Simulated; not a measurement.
# AlAu (Pm-3m): a soft mode frozen in, part 2 of 3

Wanted: the energy along a soft mode of AlAu (Pm-3m) and the structure at the end.

DFT LDA, scalar-relativistic, plane waves, norm-conserving pseudopotentials.

So far, highest frequency on the path or at a solved wavevector (cm⁻¹): step 2 (response at finite wavevector) 287. Also lowest frequency on the path (cm⁻¹): step 2 -46.7.

## Step 4: The mode frozen in, largest atomic shift 0.14 Å

The atoms are moved along the unstable eigenvector, the largest shift by 0.14 Å, with the cell fixed.

The input, input.yaml:

```yaml
crystal:
  lattice:
    - [-3.1472634365, 0.0, 0.0]
    - [0.0, -3.1472634365, -3.1472634365]
    - [0.0, -3.1472634365, 3.1472634365]
  atoms:
    - { symbol: Al, position: [0.0, 0.968545706, 0.0] }
    - { symbol: Al, position: [0.0, 0.531454294, 0.5] }
    - { symbol: Au, position: [0.5, 0.0313962463, 0.5] }
    - { symbol: Au, position: [0.5, 0.4686037537, 0.0] }
kpoints:
  mp_grid: { grid: [12, 10, 10] }
hamiltonian:
  xc: lda
  pseudopotentials: { kind: nc }
scf:
  occupations: { method: methfessel_paxton, width: 0.15 }
output:
  forces: true
  stress: true
  eigenvalues: true
```

Started as:

```
dft run input.yaml --threads 4 --pin off --max-ram 7168MiB --backend cpu --events-out ev --progress --plain --runs-dir out
```

Numbers of over 12 decimals in the logs are rounded to 6 here.

What it wrote:

```text
[...]
Crystal: 4 atoms, lattice volume = 62.349 Å³
Basis set: ecut = 1034.032677 eV, 4733 PW (Γ)
Bands: 27, of which v1, the nominal top of the filled ones, is band 22 counted from 1 (21 counted from 0)
Symmetry: 8 space group operations
[...]
k-points: 252 of 1200
[...]
k-point 0: bands = [... 18 lower, 12.3187, 12.6085, 12.8639, 15.0270, 17.3297, 19.2419, 19.4659, 19.5183, ... 1 higher]
  k-point 1: bands = [... 18 lower, 12.0823, 12.1648, 13.1876, 15.3871, 17.6082, 19.1761, 19.2137, 19.3797, ... 1 higher]
  k-point 2: bands = [... 18 lower, 11.4351, 11.7458, 13.7385, 15.8054, 18.4965, 18.5040, 18.6597, 19.7795, ... 1 higher]
  k-point 251: bands = [... 18 lower, 12.7189, 12.7189, 12.8048, 12.8048, 15.1180, 15.1180, 17.3382, 17.3382, ... 1 higher]
[key lines of the parts left out:]
SCF converged after 7 iterations
Free energy (F): -8160.167123 eV
Fermi energy:    16.405435 eV
P = ⅓ Tr σ = 0.0990 GPa (0.990 kbar)
```

The job ended after 20 s (4 threads of Arm Neoverse V1, shared host; peak memory 1.1 GiB; 77 s of CPU time).

This step gave:

- pressure: 0.09896 GPa
- energy from the undistorted cell: -5.102 meV/atom

The energy, extrapolated to zero smearing, is -5.10 meV/atom against the undistorted cell.

The run ends at a pressure of 0.10 GPa, with forces up to 0.083 eV/Å.

## Step 5: Energy along the mode, all amplitudes (two of the runs are shown above)

An imaginary frequency means negative curvature, so the energy should fall and then rise again as anharmonic terms take over.

This step gave:

- depth at the lowest point sampled: 5.102 meV/atom
- largest atomic shift at that point: 0.14 Å

The energy from the parent by largest atomic shift:

```
largest atomic shift (Å)  energy from the parent (meV/atom)
                   0.000                                  0
                   0.040                             -0.686
                   0.080                              -2.43
                   0.140                              -5.10
                   0.220                              -1.94
                   0.320                               30.0
```

Displacement at unit largest shift by atom:

```
atom  x (Å)   y (Å)   z (Å)   size
 Al1  0.000   0.707   0.707  1.000
 Al2  0.000  -0.707  -0.707  1.000
 Au3  0.000  -0.706  -0.706  0.998
 Au4  0.000   0.706   0.706  0.998
```

The lowest of the steps tried is at 0.14 Å, 5.10 meV/atom below the parent; the bottom of the well need not coincide with a step.

## Step 6: Relaxing from the distorted cell

Starting from the lowest point found, all atoms and the cell are let go, so that strain and other modes of the same symmetry can join in.

input.yaml, as its differences from that of step 4:

```diff
@@ -21 +21,6 @@
   eigenvalues: true
+relax:
+  adjacent_minimum: "off"
+  f_tol: 0.002
+  max_steps: 120
+  cell: { stress_tol: 0.03 }
```

What it wrote:

```text
[...]
Crystal: 4 atoms, lattice volume = 62.349 Å³
Basis set: ecut = 1034.032677 eV, 4733 PW (Γ)
Bands: 27, of which v1, the nominal top of the filled ones, is band 22 counted from 1 (21 counted from 0)
Symmetry: 8 space group operations
[...]
k-points: 252 of 1200
[...]
SCF iter   1: F=—  HF=-8162.927591 eV  |F-HF|=—  |Δ(HF+E_count)|=         —  Δρ=1.17e-1  dr2=1.06e1  ethr=3.10e-3  ⟨swp⟩=7.5  Hψ=34190  notcnv=0
[...]
SCF iter   7: F=-8160.167123 eV  HF=-8160.167123 eV  |F-HF|=2.11e-8  |Δ(HF+E_count)|=   3.57e-7  S|Δr|=    0.00e0  Δρ=1.10e-5  dr2=4.52e-8  ethr=2.27e-10  ⟨swp⟩=15.1  Hψ=47996  notcnv=0
SCF 1 converged in 7 iterations: F = -8160.167123 eV  dr2 = 4.52e-8
relax step   1: F+E_penalty+E_count = -8160.16712294 eV  Δ(F+E_penalty+E_count) = +0.000e0 eV  max|allowed force component| = 5.884e-2 eV/Å  Δτ_max = 0.0000 Å  P = +0.099 GPa  Ω = 62.349 Å³  (7 SCF iters, dr2 threshold 1.00e-7 eV, accepted)
Crystal: 4 atoms, lattice volume = 62.316 Å³
Basis set: ecut = 1034.032677 eV, 4717 PW (Γ)
[...]
SCF iter   7: F=-8160.194613 eV  HF=-8160.194613 eV  |F-HF|=9.84e-8  |Δ(HF+E_count)|=   2.84e-7  S|Δr|=    0.00e0  Δρ=2.12e-5  dr2=1.17e-7  ethr=9.09e-10  ⟨swp⟩=9.8  Hψ=42538  notcnv=0
SCF 2 converged in 7 iterations: F = -8160.194613 eV  dr2 = 1.17e-7
relax step   2: F+E_penalty+E_count = -8160.19461333 eV  Δ(F+E_penalty+E_count) = -2.749e-2 eV  max|allowed force component| = 4.356e-2 eV/Å  Δτ_max = 0.0235 Å  P = -0.093 GPa  Ω = 62.316 Å³  energy of the carried Pulay correction = +3.523e-6 eV  (7 SCF iters, dr2 threshold 4.00e-7 eV, accepted)
Crystal: 4 atoms, lattice volume = 61.499 Å³
Basis set: ecut = 1034.032677 eV, 4617 PW (Γ)
[...]
SCF iter   9: F=-8160.218125 eV  HF=-8160.218125 eV  |F-HF|=8.30e-8  |Δ(HF+E_count)|=   1.05e-6  S|Δr|=    0.00e0  Δρ=1.67e-5  dr2=9.17e-8  ethr=9.09e-10  ⟨swp⟩=8.2  Hψ=45049  notcnv=0
SCF 3 converged in 9 iterations: F = -8160.218125 eV  dr2 = 9.17e-8
relax step   3: F+E_penalty+E_count = -8160.21812512 eV  Δ(F+E_penalty+E_count) = -2.351e-2 eV  max|allowed force component| = 1.414e-1 eV/Å  Δτ_max = 0.0998 Å  P = +1.569 GPa  Ω = 61.499 Å³  energy of the carried Pulay correction = +9.233e-5 eV  (9 SCF iters, dr2 threshold 4.00e-7 eV, accepted)
[... from here on, the SCF cycles and remarks between the steps are left out ...]
relax step   4: F+E_penalty+E_count = -8160.18289312 eV  Δ(F+E_penalty+E_count) = +3.523e-2 eV  max|allowed force component| = 4.848e-2 eV/Å  Δτ_max = 0.0867 Å  P = -0.060 GPa  Ω = 62.697 Å³  energy of the carried Pulay correction = -3.747e-5 eV  (7 SCF iters, dr2 threshold 4.00e-7 eV, rejected (line search))
relax step   5: F+E_penalty+E_count = -8160.22263878 eV  Δ(F+E_penalty+E_count) = -4.514e-3 eV  max|allowed force component| = 7.627e-2 eV/Å  Δτ_max = 0.0903 Å  P = -1.809 GPa  Ω = 63.035 Å³  energy of the carried Pulay correction = -7.363e-5 eV  (9 SCF iters, accepted)
relax step   6: F+E_penalty+E_count = -8160.22632922 eV  Δ(F+E_penalty+E_count) = -3.690e-3 eV  max|allowed force component| = 6.498e-2 eV/Å  Δτ_max = 0.0839 Å  P = +2.578 GPa  Ω = 61.262 Å³  energy of the carried Pulay correction = +1.182e-4 eV  (8 SCF iters, dr2 threshold 4.00e-7 eV, accepted)
relax step   7: F+E_penalty+E_count = -8160.22619954 eV  Δ(F+E_penalty+E_count) = +1.297e-4 eV  max|allowed force component| = 9.391e-2 eV/Å  Δτ_max = 0.0013 Å  P = -2.922 GPa  Ω = 64.029 Å³  energy of the carried Pulay correction = -1.789e-4 eV  (6 SCF iters, dr2 threshold 4.00e-7 eV, accepted)
relax step   8: F+E_penalty+E_count = -8160.23885905 eV  Δ(F+E_penalty+E_count) = -1.266e-2 eV  max|allowed force component| = 8.914e-2 eV/Å  Δτ_max = 0.0395 Å  P = +0.410 GPa  Ω = 63.220 Å³  energy of the carried Pulay correction = -9.330e-5 eV  (7 SCF iters, dr2 threshold 4.00e-7 eV, accepted)
relax step   9: F+E_penalty+E_count = -8160.24661076 eV  Δ(F+E_penalty+E_count) = -7.752e-3 eV  max|allowed force component| = 1.856e-2 eV/Å  Δτ_max = 0.0417 Å  P = -0.205 GPa  Ω = 62.827 Å³  energy of the carried Pulay correction = -5.136e-5 eV  (6 SCF iters, dr2 threshold 4.00e-7 eV, accepted)
relax step  10: F+E_penalty+E_count = -8160.24802233 eV  Δ(F+E_penalty+E_count) = -1.412e-3 eV  max|allowed force component| = 1.113e-2 eV/Å  Δτ_max = 0.0178 Å  P = +0.025 GPa  Ω = 62.783 Å³  energy of the carried Pulay correction = -4.664e-5 eV  (7 SCF iters, dr2 threshold 4.00e-7 eV, accepted)
relax step  11: F+E_penalty+E_count = -8160.24814037 eV  Δ(F+E_penalty+E_count) = -1.180e-4 eV  max|allowed force component| = 1.653e-3 eV/Å  Δτ_max = 0.0025 Å  P = +0.014 GPa  Ω = 62.792 Å³  energy of the carried Pulay correction = -4.757e-5 eV  (5 SCF iters, dr2 threshold 6.93e-8 eV, accepted)
relax step  12: F+E_penalty+E_count = -8160.24815033 eV  Δ(F+E_penalty+E_count) = -9.958e-6 eV  max|allowed force component| = 2.117e-4 eV/Å  Δτ_max = 0.0009 Å  P = +0.002 GPa  Ω = 62.803 Å³  energy of the carried Pulay correction = -4.885e-5 eV  (5 SCF iters, dr2 threshold 8.43e-9 eV, accepted)
relax step  13: F+E_penalty+E_count = -8160.25236676 eV  Δ(F+E_penalty+E_count) = -4.216e-3 eV  max|allowed force component| = 2.390e-4 eV/Å  Δτ_max = 0.0000 Å  P = +0.157 GPa  Ω = 62.803 Å³  stress off target by 3.91e-1 GPa  SCF on the basis re-selected at this cell (its energy is not comparable with the rows above)  (6 SCF iters)
relax step  14: F+E_penalty+E_count = -8160.25331032 eV  Δ(F+E_penalty+E_count) = -9.436e-4 eV  max|allowed force component| = 5.874e-3 eV/Å  Δτ_max = 0.0050 Å  P = +0.016 GPa  Ω = 63.075 Å³  energy of the carried Pulay correction = -3.092e-5 eV  (5 SCF iters, dr2 threshold 3.83e-7 eV, accepted)
relax step  15: F+E_penalty+E_count = -8160.25349616 eV  Δ(F+E_penalty+E_count) = -1.858e-4 eV  max|allowed force component| = 8.620e-3 eV/Å  Δτ_max = 0.0088 Å  P = +0.231 GPa  Ω = 63.157 Å³  energy of the carried Pulay correction = -4.062e-5 eV  (7 SCF iters, dr2 threshold 3.25e-8 eV, accepted)
relax step  16: F+E_penalty+E_count = -8160.25360323 eV  Δ(F+E_penalty+E_count) = -1.071e-4 eV  max|allowed force component| = 7.936e-3 eV/Å  Δτ_max = 0.0031 Å  P = -0.142 GPa  Ω = 63.442 Å³  energy of the carried Pulay correction = -7.255e-5 eV  (5 SCF iters, dr2 threshold 3.16e-7 eV, accepted)
relax step  17: F+E_penalty+E_count = -8160.25367364 eV  Δ(F+E_penalty+E_count) = -7.041e-5 eV  max|allowed force component| = 7.417e-3 eV/Å  Δτ_max = 0.0015 Å  P = +0.018 GPa  Ω = 63.370 Å³  energy of the carried Pulay correction = -6.428e-5 eV  (4 SCF iters, dr2 threshold 1.25e-7 eV, accepted)
relax step  18: F+E_penalty+E_count = -8160.25368550 eV  Δ(F+E_penalty+E_count) = -1.186e-5 eV  max|allowed force component| = 2.094e-3 eV/Å  Δτ_max = 0.0032 Å  P = -0.017 GPa  Ω = 63.365 Å³  energy of the carried Pulay correction = -6.356e-5 eV  (6 SCF iters, dr2 threshold 4.97e-9 eV, accepted)
relax step  19: F+E_penalty+E_count = -8160.25369445 eV  Δ(F+E_penalty+E_count) = -8.948e-6 eV  max|allowed force component| = 6.740e-5 eV/Å  Δτ_max = 0.0019 Å  P = +0.001 GPa  Ω = 63.358 Å³  energy of the carried Pulay correction = -6.286e-5 eV  (6 SCF iters, dr2 threshold 4.01e-9 eV, accepted)
[...]
SCF iter   5: F=-8160.253841 eV  HF=-8160.253841 eV  |F-HF|=2.73e-12  |Δ(HF+E_count)|=  5.37e-11  S|Δr|=    0.00e0  Δρ=7.45e-8  dr2=2.75e-12  ethr=1.00e-12  ⟨swp⟩=10.4  Hψ=52277  notcnv=0
SCF 20 converged in 5 iterations: F = -8160.253841 eV  dr2 = 2.75e-12
relax step  20: F+E_penalty+E_count = -8160.25384057 eV  Δ(F+E_penalty+E_count) = -1.461e-4 eV  max|allowed force component| = 6.843e-5 eV/Å  Δτ_max = 0.0000 Å  P = +0.008 GPa  Ω = 63.358 Å³  stress off target by 2.33e-2 GPa  SCF on the basis re-selected at this cell (its energy is not comparable with the rows above)  (5 SCF iters)
[...]
SCF converged after 5 iterations
[...]
Free energy (F): -8160.253841 eV
[...]
Internal energy: -8160.254074 eV  (E = F + TS)
E sigma→0 (E₀):  -8160.253899 eV
Entropy (-TS):   0.000233 eV (0.058 meV/atom)
Fermi energy:    16.023291 eV
[...]
--- Forces (eV/Å), atoms counted from 1 ---
  atom   1  Al     0.00000000     0.00006843     0.00006843
  atom   2  Al     0.00000000    -0.00006843    -0.00006843
  atom   3  Au    -0.00000000     0.00002953     0.00002953
  atom   4  Au     0.00000000    -0.00002953    -0.00002953
  max |Σ_I F_I| component: 0.00e0 eV/Å
--- Stress (GPa, compression-positive) ---
        0.000372       0.000000      -0.000000
        0.000000       0.012293      -0.011013
       -0.000000      -0.011013       0.012293
  P = ⅓ Tr σ = 0.0083 GPa (0.083 kbar)
--- Band table (eV; the first three rows and the last of 252) ---
  k-point 0: bands = [... 18 lower, 11.3767, 11.6931, 12.6798, 13.3286, 16.0858, 17.6128, 18.4094, 21.0549, ... 1 higher]
  k-point 1: bands = [... 18 lower, 11.3104, 11.6794, 12.8017, 13.8201, 16.1332, 17.5085, 18.1582, 21.4708, ... 1 higher]
  k-point 2: bands = [... 18 lower, 11.2823, 11.6406, 13.1211, 14.6302, 16.3702, 17.2815, 17.6853, 22.4137, ... 1 higher]
  k-point 251: bands = [... 18 lower, 12.6817, 12.6817, 13.1270, 13.1270, 15.9381, 15.9381, 17.2289, 17.2289, ... 1 higher]
--- Relaxed structure (18 steps of the walk, 17 accepted, 2 SCFs on fresh bases) ---
  F+E_penalty+E_count = -8160.25384057 eV   max|allowed force component| = 6.843e-5 eV/Å   (the final SCF, on the basis selected at the relaxed cell)
  cell:  # Å, volume = 63.3582 Å³
    - [-2.838010, 0, 0]
    - [0, -3.152605, -3.152605]
    - [0, -3.540704, 3.540704]
  atoms:
    - { symbol: Al, position: [0, 0.959227, 0.0] }
    - { symbol: Al, position: [0, 0.540773, 0.5] }
    - { symbol: Au, position: [0.5, 0.043544, 0.500000] }
    - { symbol: Au, position: [0.5, 0.456456, 0.0] }
```

It took 7.9 min on 4 threads; peak memory 1.2 GiB; 31 min of CPU time.

The steps of the relaxation:

```
step  energy less that of the first step (eV)  largest force component (eV/Å)  pressure (GPa)  volume (Å³)
   1                                   0.0000                          0.0588            0.10        62.35
   2                                  -0.0275                          0.0436           -0.09        62.32
   3                                  -0.0510                          0.1414            1.57        61.50
   4                                  -0.0158                          0.0485           -0.06        62.70
   5                                  -0.0555                          0.0763           -1.81        63.04
   6                                  -0.0592                          0.0650            2.58        61.26
   7                                  -0.0591                          0.0939           -2.92        64.03
   8                                  -0.0717                          0.0891            0.41        63.22
   9                                  -0.0795                          0.0186           -0.21        62.83
  10                                  -0.0809                          0.0111            0.03        62.78
  11                                  -0.0810                          0.0017            0.01        62.79
  12                                  -0.0810                          0.0002            0.00        62.80
 13*                                  -0.0852                          0.0002            0.16        62.80
  14                                  -0.0862                          0.0059            0.02        63.07
  15                                  -0.0864                          0.0086            0.23        63.16
  16                                  -0.0865                          0.0079           -0.14        63.44
  17                                  -0.0866                          0.0074            0.02        63.37
  18                                  -0.0866                          0.0021           -0.02        63.36
  19                                  -0.0866                          0.0001            0.00        63.36
 20*                                  -0.0867                          0.0001            0.01        63.36
```

Relaxation steps marked * repeat the geometry before them on a plane-wave basis chosen anew for their cell, so energy and pressure can jump there. Relaxation step 4 was tried and not accepted.

Forces are held to the 8 operations that the run works with; a distortion that breaks them can't arise in this run.

```
     cell as run  before  after   change
           a (Å)   3.147  2.838   -9.8 %
           b (Å)   4.451  4.458   +0.2 %
           c (Å)   4.451  5.007  +12.5 %
volume (Å³/atom)   15.59  15.84   +1.6 %
```

The atoms that moved most (Å, as changes of fractional coordinates times the final cell):

```
atom     dx      dy      dz  length
 Au4  0.000   0.038   0.038   0.054
 Au3  0.000  -0.038  -0.038   0.054
 Al2  0.000  -0.029  -0.029   0.042
 Al1  0.000   0.029   0.029   0.042
```

The relaxed structure:

```xyz
4
Lattice="-2.8380 0.0000 0.0000 0.0000 -3.1526 -3.1526 0.0000 -3.5407 3.5407" Properties=species:S:1:pos:R:3 pbc="T T T"
Al    0.0000   -3.0241   -3.0241
Al    0.0000   -3.4752    0.0655
Au   -1.4190   -1.9076    1.6331
Au   -1.4190   -1.4390   -1.4390
```

This step gave:

- pressure: 0.008320 GPa
- volume per atom: 15.84 Å³

The distorted start has space group Pmma; the relaxation ends in Pmma.

## Step 7: The new phase in its own primitive cell

The relaxed structure is symmetrised, reduced to its primitive cell and relaxed tightly, as its phonons need.

input.yaml, the sections that differ from step 6:

```yaml
crystal:
  lattice:
    - [5.0073110589, 0.0, 0.0]
    - [0.0, 2.8380100645, 0.0]
    - [0.0, 0.0, 4.4584572025]
  atoms:
    - { symbol: Al, position: [0.75, 0.0, 0.7092274757] }
    - { symbol: Al, position: [0.25, 0.0, 0.2907725243] }
    - { symbol: Au, position: [0.25, 0.5, 0.7935438501] }
    - { symbol: Au, position: [0.75, 0.5, 0.2064561499] }
kpoints:
  mp_grid: { grid: [8, 14, 10] }
relax:
  adjacent_minimum: "off"
  f_tol: 0.001
  max_steps: 60
  cell: { stress_tol: 0.01 }
# hamiltonian, scf, output: as in step 6
```

What it wrote:

```text
[...]
Crystal: 4 atoms, lattice volume = 63.358 Å³
Basis set: ecut = 1034.032677 eV, 4759 PW (Γ)
Bands: 27, of which v1, the nominal top of the filled ones, is band 22 counted from 1 (21 counted from 0)
Symmetry: 8 space group operations
[...]
k-points: 240 of 1120
[...]
--- Relaxed structure (9 steps of the walk, 8 accepted, 2 SCFs on fresh bases) ---
[...]
cell:  # Å, volume = 63.7192 Å³
    - [5.082316, 0.0, 0.0]
    - [0.0, 2.806475, 0.0]
    - [0.0, 0.0, 4.467326]
  atoms:
    - { symbol: Al, position: [0.75, 0.0, 0.712487] }
    - { symbol: Al, position: [0.25, 0.0, 0.287513] }
    - { symbol: Au, position: [0.25, 0.5, 0.789646] }
    - { symbol: Au, position: [0.75, 0.5, 0.210354] }
[key lines of the parts left out:]
SCF converged after 7 iterations
Free energy (F): -8160.260824 eV
Fermi energy:    15.915901 eV
P = ⅓ Tr σ = 0.0006 GPa (0.006 kbar)
```

Run time: 4.4 min. Hardware: 4 threads; peak memory 1.2 GiB; 17 min of CPU time.

The steps of the relaxation:

```
step  energy less that of the first step (eV)  largest force component (eV/Å)  pressure (GPa)  volume (Å³)
   1                                   0.0000                          0.0043            0.01        63.36
   2                                  -0.0029                          0.0167           -0.02        63.47
   3                                  -0.0033                          0.0053            0.10        63.63
   4                                  -0.0039                          0.0048           -0.16        63.71
   5                                  -0.0039                          0.0068            0.26        63.56
   6                                  -0.0040                          0.0003            0.00        63.67
   7                                  -0.0040                          0.0024            0.00        63.71
   8                                  -0.0040                          0.0005            0.00        63.71
  9*                                  -0.0041                          0.0005            0.00        63.71
  10                                  -0.0041                          0.0001            0.00        63.72
 11*                                  -0.0041                          0.0001            0.00        63.72
```

Relaxation steps marked * repeat the geometry before them on a plane-wave basis chosen anew for their cell, so energy and pressure can jump there. Relaxation step 5 was tried and not accepted.

Forces are held to the 8 operations that the run works with; a distortion that breaks them can't arise in this run.

```
conventional cell, symmetrised  before  after  change
                         a (Å)   5.007  5.082  +1.5 %
                         b (Å)   2.838  2.806  -1.1 %
                         c (Å)   4.458  4.467  +0.2 %
              volume (Å³/atom)   15.84  15.93  +0.6 %
```

The atoms that moved most (Å, as changes of fractional coordinates times the final cell):

```
atom     dx     dy      dz  length
 Au4  0.000  0.000   0.017   0.017
 Au3  0.000  0.000  -0.017   0.017
 Al2  0.000  0.000  -0.015   0.015
 Al1  0.000  0.000   0.015   0.015
```

The relaxed structure:

```xyz
4
Lattice="5.0823 0.0000 0.0000 0.0000 2.8065 0.0000 0.0000 0.0000 4.4673" Properties=species:S:1:pos:R:3 pbc="T T T"
Al    3.8117    0.0000    3.1829
Al    1.2706    0.0000    1.2844
Au    1.2706    1.4032    3.5276
Au    3.8117    1.4032    0.9397
```

Numbers from this step:

| Item | Value |
| --- | --- |
| pressure | 5.57e-4 GPa |
| volume per atom | 15.93 Å³ |

The largest force component left is 0.083 meV/Å and the pressure is 0.001 GPa, within the tolerances set. The cell now holds 15.93 Å³/atom.

(Part 2 of 3 ends here.)

[Logs are printed without paths, hosts, clocks, repeated set-up lines and the standing remarks that a program may print on its own settings, such as how far it seeks lower states.]

[Hosts, paths, dates, database ids (printed as entryN), source tags and the programs' standing remarks are cut or masked in the printed files.]
